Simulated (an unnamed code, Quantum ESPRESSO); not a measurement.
# K2Se (Fm-3m): Raman and infrared activity

Aim: Raman and infrared lines of K2Se (Fm-3m).

Main program and level: Quantum ESPRESSO 8.0 development, patched; DFT LDA, scalar-relativistic, plane waves, PseudoDojo norm-conserving pseudopotentials.

Report form: the programs' logs are mostly left out.

## (1) The starting structure

It takes space group Fm-3m (No. 225, cubic). The conventional cell has a = 7.676 Å, b = 7.676 Å, c = 7.676 Å, α = 90.00°, β = 90.00°, γ = 90.00°. Nearest to K lie 4 Se at 3.32 Å. Nearest to Se lie 8 K at 3.32 Å. Farther neighbours and most contacts between anions are not listed.

## (2) A probe with smearing

Before anything dear is run, a loose run with smearing shows whether this is a metal and how far the cell is from rest.

probe.in reads:

```
&control
   calculation = 'scf'
   prefix = 'x'
   outdir = './tmp'
   pseudo_dir = './pseudo'
   tprnfor = .true.
   tstress = .true.
   verbosity = 'high'
/
&system
   ibrav = 0
   nat = 3
   ntyp = 2
   ecutwfc = 78.0
   occupations = 'smearing'
   smearing = 'gaussian'
   degauss = 0.01
/
&electrons
   conv_thr = 1.0d-07
   mixing_beta = 0.7
   electron_maxstep = 100
/
ATOMIC_SPECIES
 K      39.0983  K.upf
 Se     78.9710  Se.upf
CELL_PARAMETERS angstrom
    -3.838000000    0.000000000    3.838000000
     0.000000000    3.838000000    3.838000000
    -3.838000000    3.838000000    0.000000000
ATOMIC_POSITIONS crystal
 K      0.750000000   0.750000000   0.750000000
 K      0.250000000   0.250000000   0.250000000
 Se     0.000000000   0.000000000   0.000000000
K_POINTS automatic
 4 4 4 0 0 0
```

The run is started by

```bash
$ OMP_NUM_THREADS=1 mpirun -n 8 pw.x -nk 8 -in probe.in > probe.out
```

Numbers from this step:

| Property | Result |
| --- | --- |
| volume per atom | 37.69 Å³ |
| pressure | -1.612 GPa |
| gap on the k-mesh | 1.895 eV |

A gap of 1.9 eV opens on this mesh, so the crystal is taken as an insulator; the start stands at -1.6 GPa.

## (3) Relaxation

Frequencies change by per cents with a per cent of volume, so the structure is first brought to rest at this level of theory.

relax.in reads:

```
&control
   calculation = 'vc-relax'
   prefix = 'x'
   outdir = './tmp'
   pseudo_dir = './pseudo'
   tprnfor = .true.
   tstress = .true.
   forc_conv_thr = 2.0d-05
   etot_conv_thr = 1.0d-07
   nstep = 40
/
&system
   ibrav = 0
   nat = 3
   ntyp = 2
   ecutwfc = 78.0
   occupations = 'fixed'
   nbnd = 19
/
&electrons
   conv_thr = 1.0d-11
   mixing_beta = 0.7
   electron_maxstep = 100
/
&ions
/
&cell
   press_conv_thr = 0.2
/
ATOMIC_SPECIES
 K      39.0983  K.upf
 Se     78.9710  Se.upf
CELL_PARAMETERS angstrom
    -3.838000000    0.000000000    3.838000000
     0.000000000    3.838000000    3.838000000
    -3.838000000    3.838000000    0.000000000
ATOMIC_POSITIONS crystal
 K      0.750000000   0.750000000   0.750000000
 K      0.250000000   0.250000000   0.250000000
 Se     0.000000000   0.000000000   0.000000000
K_POINTS automatic
 6 6 6 0 0 0
```

The run is started by

```bash
$ OMP_NUM_THREADS=1 mpirun -n 8 pw.x -nk 8 -in relax.in > relax.out
```

The steps of the relaxation:

```tsv
step	energy less that of the first step (eV)	largest force (eV/Å)	pressure (GPa)	volume (Å³)
1	0.0000	0.0000	-1.62	113.07
2	-0.0090	0.0000	-1.48	112.14
3	-0.0210	0.0000	-1.28	110.75
4	-0.0354	0.0000	-0.96	108.70
5	-0.0486	0.0000	-0.43	105.66
6	-0.0517	0.0000	0.03	103.27
7	-0.0517	0.0000	0.00	103.42
8	-0.0517	0.0000	0.00	103.42
9	-0.0483	0.0000	-0.12	103.42
```

```tsv
conventional cell, symmetrised	before	after	change
a (Å)	7.676	7.451	-2.9 %
b (Å)	7.676	7.451	-2.9 %
c (Å)	7.676	7.451	-2.9 %
volume (Å³/atom)	37.69	34.47	-8.5 %
```

Final coordinates:

```cif
data_structure
_symmetry_space_group_name_H-M 'P 1'
_symmetry_Int_Tables_number 1
_cell_length_a 5.2687
_cell_length_b 5.2687
_cell_length_c 5.2687
_cell_angle_alpha 60.000
_cell_angle_beta 60.000
_cell_angle_gamma 60.000
_cell_volume 103.42
loop_
_atom_site_label
_atom_site_type_symbol
_atom_site_fract_x
_atom_site_fract_y
_atom_site_fract_z
_atom_site_occupancy
K1 K 0.75000 0.75000 0.75000 1
K2 K 0.25000 0.25000 0.25000 1
Se3 Se 0.00000 0.00000 0.00000 1
```

The last row of the table of steps is pw.x's closing run on a basis chosen anew for the final cell, so its energy can jump.

Read from the output:

| Property | Result |
| --- | --- |
| volume per atom | 34.47 Å³ |
| pressure | -0.123 GPa |
| gap on the k-mesh | 2.075 eV |

The volume changes by -8.5 % from the cell with which this run began.

## (4) Ground state

The response is built on this ground state, so it is converged far tighter than an energy would need. With a gap, occupations are fixed, which also allows the response to an electric field.

scf.in reads:

```
&control
   calculation = 'scf'
   prefix = 'x'
   outdir = './tmp'
   pseudo_dir = './pseudo'
   tprnfor = .true.
   tstress = .true.
/
&system
   ibrav = 0
   nat = 3
   ntyp = 2
   ecutwfc = 78.0
   occupations = 'fixed'
   nbnd = 19
/
&electrons
   conv_thr = 1.0d-12
   mixing_beta = 0.7
   electron_maxstep = 100
/
ATOMIC_SPECIES
 K      39.0983  K.upf
 Se     78.9710  Se.upf
CELL_PARAMETERS angstrom
    -3.725547038    0.000000000    3.725547038
     0.000000000    3.725547038    3.725547038
    -3.725547038    3.725547038    0.000000000
ATOMIC_POSITIONS crystal
 K      0.750000000   0.750000000   0.750000000
 K      0.250000000   0.250000000   0.250000000
 Se     0.000000000   0.000000000   0.000000000
K_POINTS automatic
 6 6 6 0 0 0
```

The run is started by

```bash
$ OMP_NUM_THREADS=1 mpirun -n 8 pw.x -nk 8 -in scf.in > scf.out
```

The cell stands at -0.12 GPa, close enough for phonons.

## (5) Zone-centre response

At q = 0 one unit cell holds all displacements; symmetry groups them into irreducible representations that are solved one by one. The response to a field gives ε∞ and the Born charges, which polar modes need. Third-order response adds the Raman tensors.

ph.in reads:

```
phonons
&inputph
   prefix = 'x'
   outdir = './tmp'
   fildyn = 'g.dyn'
   tr2_ph = 1.0d-18
   epsil = .true.
   lraman = .true.
   elop = .true.
/
0.000000000 0.000000000 0.000000000
```

The run is started by

```bash
$ OMP_NUM_THREADS=1 mpirun -n 8 ph.x -nk 8 -in ph.in > ph.out
```

Read from the output:

| Property | Result |
| --- | --- |
| miss of the charge sum rule | 4.40e-4 e |
| largest acoustic frequency at the zone centre before the sum rule | 0.94 cm⁻¹ |
| highest optical zone-centre mode (no LO-TO term) | 133.5 cm⁻¹ |
| lowest optical zone-centre mode | 127.4 cm⁻¹ |
| mean high-frequency dielectric constant | 3.431 |
| largest Born charge in size (third of the trace) | 1.861 e |

Born charge (rows field, columns displacement), before the sum rule (e), principal values of the symmetric part by kind of site:

```tsv
atom	atoms with these values	low	middle	high	mean
K1	2	0.93	0.93	0.93	0.93
Se3	1	-1.86	-1.86	-1.86	-1.86
```

In full for K1:

```
0.93 0.00 0.00
0.00 0.93 0.00
0.00 0.00 0.93
```

High-frequency dielectric tensor:

```
3.43 0.00 0.00
0.00 3.43 0.00
0.00 0.00 3.43
```

The acoustic modes at Γ come out as far as 0.9 cm⁻¹ from zero, where they should vanish, a small numerical error; the Born charges miss their sum rule by 4.4e-4 e, which is good.

## (6) Modes with the sum rule

A rigid shift of the crystal must cost nothing, but grids and finite bases break this; the acoustic sum rule is imposed before the matrix is diagonalised again. With Born charges the intensities follow, and the static dielectric tensor.

dynmat.in reads:

```
&input
   fildyn = 'g.dyn'
   asr = 'simple'
   fileig = 'dynmat.eig'
   lperm = .true.
/
```

The run is started by

```bash
$ dynmat.x -in dynmat.in > dynmat.out
```

Read from the output:

| Quantity | Value |
| --- | --- |
| mean static dielectric constant | 5.785 |

Unit eigenvectors of the mass-weighted matrix after the sum rule; no LO-TO term. Modes at Γ, with each element's share of the kinetic energy:

```tsv
mode	frequency (cm⁻¹)	symmetry	K %	Se %
1	0.0	acoustic	50	50
2	0.0	acoustic	50	50
3	0.0	acoustic	50	50
4	127.4	T2g	100	0
5	127.4	T2g	100	0
6	127.4	T2g	100	0
7	133.5	T1u	50	50
8	133.5	T1u	50	50
9	133.5	T1u	50	50
```

Displacements in mode 4 (127.4 cm⁻¹), the largest set to 1:
```
K1  -0.57  1.00  0.00
K2   0.57 -1.00  0.00
Se3  0.00  0.00  0.00
```

Displacements in mode 7 (133.5 cm⁻¹), the largest set to 1:
```
K1  -1.00  0.02  0.00
K2  -1.00  0.02  0.00
Se3  0.99 -0.02  0.00
```

Degenerate modes summed, no LO-TO term. Infrared lines, with heights relative to the strongest:

```tsv
position (cm⁻¹)	lines merged	label	IR intensity, relative
127	3	T2g	0.0
133	3	T1u	100
```

Degenerate modes summed. Raman lines, with heights relative to the strongest:

```tsv
position (cm⁻¹)	lines merged	label	Raman activity, relative
127	3	T2g	100
133	3	T1u	0.0
```

Static dielectric tensor (ions relaxed, fixed cell):

```
5.79 0.00 0.00
0.00 5.79 0.00
0.00 0.00 5.79
```

The rule moves no optical mode by more than 0.1 cm⁻¹.

## (7) Sum rules set otherwise: a sum rule for molecules or wires on a crystal

This rule also removes rotations, which suits molecules and not a crystal; it is tried to see the harm.

dynmat.in reads:

```
&input
   fildyn = 'g.dyn'
   asr = 'zero-dim'
   fileig = 'dynmat.eig'
   lperm = .true.
/
```

The run is started by

```bash
$ dynmat.x -in dynmat.in > dynmat.out
```

The program raised no error, yet the settings are not those of a careful run.

The fault: a sum rule for molecules or wires on a crystal; 2 optical modes are projected out to zero frequency, as if they were rotations, and the static dielectric tensor is spoilt.

For a crystal the rule has to be 'simple' or 'crystal'.

Zone-centre frequencies as printed; negative means imaginary. Modes:

```tsv
mode	frequency (cm⁻¹)
1	0
2	0
3	0
4	0
5	0
6	127.4
7	133.4
8	133.4
9	133.5
```

## (8) Sum rules set otherwise (asr crystal)

The rule can be imposed in more than one way; the choices should agree where the raw error is small.

dynmat.in reads:

```
&input
   fildyn = 'g.dyn'
   asr = 'crystal'
   fileig = 'dynmat.eig'
   lperm = .true.
/
```

The run is started by

```bash
$ dynmat.x -in dynmat.in > dynmat.out
```

Zone-centre frequencies as printed; negative means imaginary. Modes:

```tsv
mode	frequency (cm⁻¹)
1	0
2	0
3	0
4	127.4
5	127.4
6	127.4
7	133.5
8	133.5
9	133.5
```

Against the first rule no mode moves by more than 0.1 cm⁻¹.

## (9) Modes along a direction of q (1 0 0)

A longitudinal polar mode sets up a macroscopic field that stiffens it; the term hangs on the direction from which q goes to zero.

dynmat.in reads:

```
&input
   fildyn = 'g.dyn'
   asr = 'simple'
   fileig = 'dynmat.eig'
   q(1) = 1.0
   q(2) = 0.0
   q(3) = 0.0
/
```

The run is started by

```bash
$ dynmat.x -in dynmat.in > dynmat.out
```

Numbers from this step:

```
highest mode moved by the LO-TO term : 173.3 cm⁻¹
```

Zone-centre frequencies as printed; negative means imaginary. Modes:

```tsv
mode	frequency (cm⁻¹)
1	0
2	0
3	0
4	127.4
5	127.4
6	127.4
7	133.5
8	133.5
9	173.3
```

The field moves one mode, from 134 to 173 cm⁻¹; the others stay.

## (10) A second program

A second program on the same cell, potentials, cutoff and meshes tests the implementation of the phonon response, not its convergence. Its field response is summed in its own way. Its k mesh is centred on Γ.

This step: DFT LDA, scalar-relativistic, plane waves, PseudoDojo norm-conserving pseudopotentials (unnamed code).

input.yaml reads:

```yaml
crystal:
  lattice:
    - [-3.725547038, 0.0, 3.725547038]
    - [0.0, 3.725547038, 3.725547038]
    - [-3.725547038, 3.725547038, 0.0]
  atoms:
    - { symbol: K, position: [0.75, 0.75, 0.75] }
    - { symbol: K, position: [0.25, 0.25, 0.25] }
    - { symbol: Se, position: [0.0, 0.0, 0.0] }
kpoints:
  mp_grid: { grid: [6, 6, 6] }
hamiltonian:
  xc: lda
  pseudopotentials: { kind: nc, accuracy: standard }
scf:
  occupations: { method: fixed }
output:
  eigenvalues: true
basis:
  ecutwfc: 1061.244
phonons:
  method: dfpt
  dielectric: true
  rigid_motions: translations
  raman: true
```

The run is started by

```bash
$ dft run input.yaml --threads 8 --pin off --max-ram 16384MiB --backend cpu --events-out ev --progress --plain --runs-dir out
```

The job ended after 2.4 min (8 threads; peak memory 3.8 GiB; 17 min of CPU time).

Read from the output:

| Property | Result |
| --- | --- |
| sum-rule residual before enforcement | 1.19e-4 eV/Å² |
| miss of the charge sum rule | 5.20e-4 e |
| estimated error of the dielectric tensor | 0.007619 |
| estimated error of the Born charges | 0.01804 e |
| mean high-frequency dielectric constant | 3.428 |
| largest Born charge in size (third of the trace) | 1.862 e |
| mean static dielectric constant | 5.784 |
| highest mode moved by the LO-TO term | 173.4 cm⁻¹ |

Transverse modes. Infrared lines, with heights relative to the strongest:

```tsv
position (cm⁻¹)	label	IR intensity ((D/Å)²/amu), degenerate modes summed, relative
127	T2g	0.0
134	T1u	100
```

Activity x (w_L - w)^4 (n + 1)/w, 532 nm, 300 K. Lines of the Raman spectrum (strongest = 100):

```tsv
position (cm⁻¹)	label	Stokes intensity, strongest 100
127	T2g	100
134	T1u	0.0
```

## (11) The two compared: QE PseudoDojo and the unnamed code, PseudoDojo

Worked out from the results:

* root-mean-square difference: 0.01 cm⁻¹
* largest difference: 0.01 cm⁻¹

Frequencies side by side, by row:

```tsv
q (reciprocal lattice)	mode	QE PseudoDojo (cm⁻¹)	unnamed code, PseudoDojo (cm⁻¹)
0 0 0	1	0	0
0 0 0	2	0	0
0 0 0	3	0	0
0 0 0	4	127.4	127.4
0 0 0	5	127.4	127.4
0 0 0	6	127.4	127.4
0 0 0	7	133.5	133.5
0 0 0	8	133.5	133.5
0 0 0	9	133.5	133.5
```

The two runs side by side. Further quantities:

```tsv
quantity	QE PseudoDojo	unnamed code, PseudoDojo
mean ε∞	3.431	3.428
largest Born charge in size (e; the first before, the second after the charge sum rule)	1.861	1.862
summed IR intensity ((D/Å)²/amu)	6.102	6.106
summed Raman activity (Å⁴/amu)	0.03	0.03
```

At the zone centre the largest difference (acoustic modes at Γ apart) is 0.007 % of the highest mode.

## (12) Outcome

* space group after relaxation: Fm-3m
* volume per atom: 34.5 Å³
* gap on the k-mesh: 2.08 eV
* highest optical zone-centre mode (no LO-TO term): 133.5 cm⁻¹
* lowest optical zone-centre mode: 127.4 cm⁻¹
* highest mode moved by the LO-TO term: 173.3 cm⁻¹
* mean high-frequency dielectric constant: 3.43
* largest Born charge in size (third of the trace): 1.86 e
* mean static dielectric constant: 5.79
* imaginary optical modes at the zone centre (no q mesh in this session): none
* largest difference from the unnamed code, PseudoDojo: 0.01 cm⁻¹

What this shows: The largest Raman activity of K2Se (Fm-3m) lies at 127 cm⁻¹ and the strongest infrared line at 133 cm⁻¹ (transverse modes). At the LDA level the optical modes of K2Se (Fm-3m) at the zone centre (no LO-TO term) run from 127 to 133 cm⁻¹. Along the directions run, the highest mode that the macroscopic field moves lies at 173 cm⁻¹. Lattice motion raises the mean dielectric constant from 3.431 to 5.785. The Raman intensities rest on static tensors of the transverse modes; green light lies near or above this gap, where resonance changes them. The Born charge of Se is -1.861 e against a formal charge of -2, close to the ionic value. Of the 6 optical modes, 3 are Raman active alone and 3 are infrared active alone; inversion symmetry keeps the two sets apart. QE PseudoDojo and the unnamed code, PseudoDojo agree to 0.01 cm⁻¹ (0.007 % of the highest mode compared) on all solved modes but the acoustic ones at Γ, without the LO-TO term. These are harmonic frequencies at zero temperature: anharmonic shifts and linewidths and thermal expansion are left out. The relaxation ran at 78 Ry, under the 86 Ry recommended for these files; the stress of so short a basis can leave the cell about one per cent too small. The unnamed code warns that the cutoff lies 9 % under the one recommended for these files; agreement at one cutoff is not convergence. The build is a development version in which the Raman tensors of release 7.5 are mended; dynmat.x leaves out the electro-optic term of LO lines.

[Host names and launcher messages were left out of these logs when they were recorded.]

[Logs are printed without paths, hosts, clocks, repeated set-up lines and the standing remarks that a program may print on its own settings, such as how far it seeks lower states.]

[Hosts, paths, dates, database ids (printed as entryN), source tags and the programs' standing remarks are cut or masked in the printed files.]
